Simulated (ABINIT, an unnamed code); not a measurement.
# CsBH4 (F-43m): G0W0 on several meshes in ABINIT, part 2 of 2

Aim: the GW shift of CsBH4 (F-43m) against the k mesh.

ABINIT 10.8.3.22 (patched build); LDA and many-body steps on it, plane waves. Known limits of the many-body steps: not at the basis limit; no spin-orbit coupling; coarse k mesh.

So far. Step 4 (2×2×2): The gap on the mesh goes from 5.30 eV to 8.00 eV, a correction of +2.70 eV. Step 5 (Empty states on the mesh, 4×4×4 mesh, 79 bands): On this mesh the gap is 5.297 eV.

### Step 7. 4×4×4

This step: G0W0 on LDA, plane waves, norm-conserving pseudopotentials.

The input, run.abi:

```
acell 3*1.0 Angstrom
rprim 
  0.000000000000 3.665985860000 3.665985860000
  3.665985860000 0.000000000000 3.665985860000
  3.665985860000 3.665985860000 0.000000000000
ntypat 3
znucl 55 5 1
natom 6
typat 1 2 3 3 3 3
xred 
  0.000000000000 0.000000000000 0.000000000000
  0.500000000000 0.500000000000 0.500000000000
  0.596621622500 0.596621622500 0.596621622500
  0.210135132500 0.596621622500 0.596621622500
  0.596621622500 0.596621622500 0.210135132500
  0.596621622500 0.210135132500 0.596621622500
pp_dirpath "pseudos"
pseudos "Cs.upf, B.upf, H.upf"
ecut 34
ngkpt 4 4 4
nshiftk 1
shiftk 0 0 0
kptopt 1
chksymbreak 0
istwfk *1
occopt 1
irdwfk 1
optdriver 4
nband 73
gwcalctyp 0
ecutsigx 34
symsigma 1
nkptgw 2
kptgw 
  0.5000000000 0.5000000000 0.0000000000
  0.0000000000 0.0000000000 0.0000000000
bdgw 
  7 10
  6 12
ecuteps 4.2
irdscr 1
ppmodel 1
indata_prefix "in"
outdata_prefix "out"
tmpdata_prefix "tmp"
```

On the command line:

```bash
> abinit run.abi > log
```

Numbers of over 12 decimals in the logs are rounded to 6 here.

Log:

```text
.Version 10.8.3.22 of ABINIT. v10.8.2 released Aug 2026.

 Symmetries : space group F-4 3 m (#216); Bravais cF (face-center cubic)
[... echo of the input left out ...]
== DATASET  1 ==================================================================
-   mpi_nproc: 1, omp_nthreads: -1 (-1 if OMP is not activated)

--- !DatasetInfo
iteration_state: {dtset: 1, }
dimensions: {natom: 6, nkpt: 8, mband: 73, nsppol: 1, nspinor: 1, nspden: 1, mpw: 6346, }
cutoff_energies: {ecut:  34.0, pawecutdg:  -1.0, }
electrons: {nelect:   1.60000000E+01, charge:   0.00000000E+00, occopt:   1.00000000E+00, tsmear:   1.00000000E-02, }

 SIGMA: Calculation of the GW corrections

 Based on a program developped by R.W. Godby, V. Olevano, G. Onida, and L. Reining.
 Incorporated in ABINIT by V. Olevano, G.-M. Rignanese, and M. Torrent.
.Using double precision arithmetic ; gwpc =  8

[... cell and pseudopotentials left out ...]
--------------------------------------------------------------------------------

 ==== K-mesh for the wavefunctions ====
 Number of points in the irreducible wedge :     8
[... list of points left out ...]
 Together with 24 symmetry operations and time-reversal symmetry
 yields    64 points in the full Brillouin Zone.

 ==== Q-mesh for screening function ====
 Number of points in the irreducible wedge :     8
[... list of points left out ...]
 Together with 24 symmetry operations and time-reversal symmetry
 yields    64 points in the full Brillouin Zone.

 vcoul_init : cutoff-mode = AUXILIARY_FUNCTION
 q-points for optical limit:   1
     1)      0.000010    0.000020    0.000030
 setmesh: FFT mesh size selected  =    54x   54x   54
          total number of points  =       157464

 Number of electrons calculated from density =   16.0000; Expected =   16.0000
[...]
number of omega for Sigma on real axis              0
 max omega for Sigma on real axis  [eV]           0.00
 zcut for avoiding poles [eV]                     0.10

 EPSILON^-1 parameters (SCR file):
 dimension of the eps^-1 matrix on file            283
 dimension of the eps^-1 matrix used               283
 number of plane-waves for wavefunctions          6231
 number of bands                                    73
 number of q-points in IBZ                           8
 number of frequencies                               2
 number of real frequencies                          1
 number of imag frequencies                          1

 matrix elements of self-energy operator (all in [eV])

 Perturbative Calculation

--- !SelfEnergy_ee
iteration_state: {dtset: 1, }
kpoint     : [   0.500,    0.500,    0.000, ]
spin       : 1
KS_gap     :    5.297
QP_gap     :    8.207
Delta_QP_KS:    2.909
data: !SigmaeeData |
     Band     E0 <VxcDFT>   SigX SigC(E0)      Z dSigC/dE  Sig(E)    E-E0       E
        7  -1.916 -12.128 -16.363   2.236   0.807  -0.238 -13.743  -1.615  -3.531
        8  -1.916 -12.128 -16.363   2.236   0.807  -0.238 -13.743  -1.615  -3.531
        9   3.381  -6.847  -2.865  -2.490   0.868  -0.152  -5.553   1.295   4.676
[...]
--- !SelfEnergy_ee
iteration_state: {dtset: 1, }
kpoint     : [   0.000,    0.000,    0.000, ]
spin       : 1
KS_gap     :    5.702
QP_gap     :    8.643
Delta_QP_KS:    2.942
data: !SigmaeeData |
     Band     E0 <VxcDFT>   SigX SigC(E0)      Z dSigC/dE  Sig(E)    E-E0       E
[...]
11   4.778  -7.626  -3.243  -2.621   0.863  -0.159  -6.106   1.520   6.298
       12   4.778  -7.626  -3.243  -2.621   0.863  -0.159  -6.106   1.520   6.298

== END DATASET(S) ==============================================================
================================================================================

 -outvars: echo values of variables after computation  --------
           etotal      0.0000000000E+00
            nband          73
             nkpt           8
          spgroup         216
 [... the other variables as echoed above ...]

 Calculation completed.
```

This step gave:

```
G0W0 gap on the points computed              : 8.207 eV
starting gap on the mesh                     : 5.297 eV
k of the valence top                         : 0.5, 0.5, 0
k of the conduction bottom                   : 0.5, 0.5, 0
Z at the valence top                         : 0.807
Z at the conduction bottom                   : 0.868
least direct G0W0 gap on the computed points : 8.207 eV
```

Against G0W0 in ABINIT (2×2×2 mesh, 73 bands, screening to 114.3 eV, Godby-Needs plasmon pole), the gap moves by +0.209 eV.

### Step 8. Side by side

| run | mesh | bands | screening cutoff (eV) | DFT gap (eV) | gap on the mesh (eV) | direct (eV) | ε∞ used |
| --- | --- | --- | --- | --- | --- | --- | --- |
| 2×2×2 | 2×2×2 | 73 | 114.3 | 5.297 | 7.998 | 7.998 | 2.35 |
| 4×4×4 | 4×4×4 | 73 | 114.3 | 5.297 | 8.207 | 8.207 | 2.28 |

### Step 9. What came out

```
2×2×2        : 7.998 eV
4×4×4        : 8.207 eV
known limits : not at the basis limit; no spin-orbit coupling; coarse k mesh
```

What this shows: 4×4×4: +0.209 eV against 2×2×2. Bands and cutoff are finite, so the gap is not at the basis limit. The miss can reach some tenths of an eV and take either sign; the mesh is an error of its own. In the G0W0 runs levels were corrected at 2 k points alone, so a gap called «on the mesh» is the least over those, and an edge elsewhere would be missed. The 2×2×2 mesh is coarse for this cell, which bears on the long-range parts of exchange and screening. The many-body steps are scalar-relativistic: spin-orbit coupling is not in them.

[Paths, hosts, dates, memory and timing lines, banners, echoed tables and standing remarks are left out of the program output.]

[Logs are printed without paths, hosts, clocks, repeated set-up lines and the standing remarks that a program may print on its own settings, such as how far it seeks lower states.]

[Runs of the session that timed out or met a known fault of the program may be left out.]

[Hosts, paths, dates, database ids (printed as entryN), source tags and the programs' standing remarks are cut or masked in the printed files.]

[G0W0 gaps are taken among the corrected bands and points alone; a level outside them can change the order at an edge.]

[Where the unnamed code stands beside ABINIT at settings called matched, ABINIT's density can come from a denser mesh and the files from another edition; pairs whose starting gaps differed by over 0.03 eV were left out, so agreement reads better than it is.]
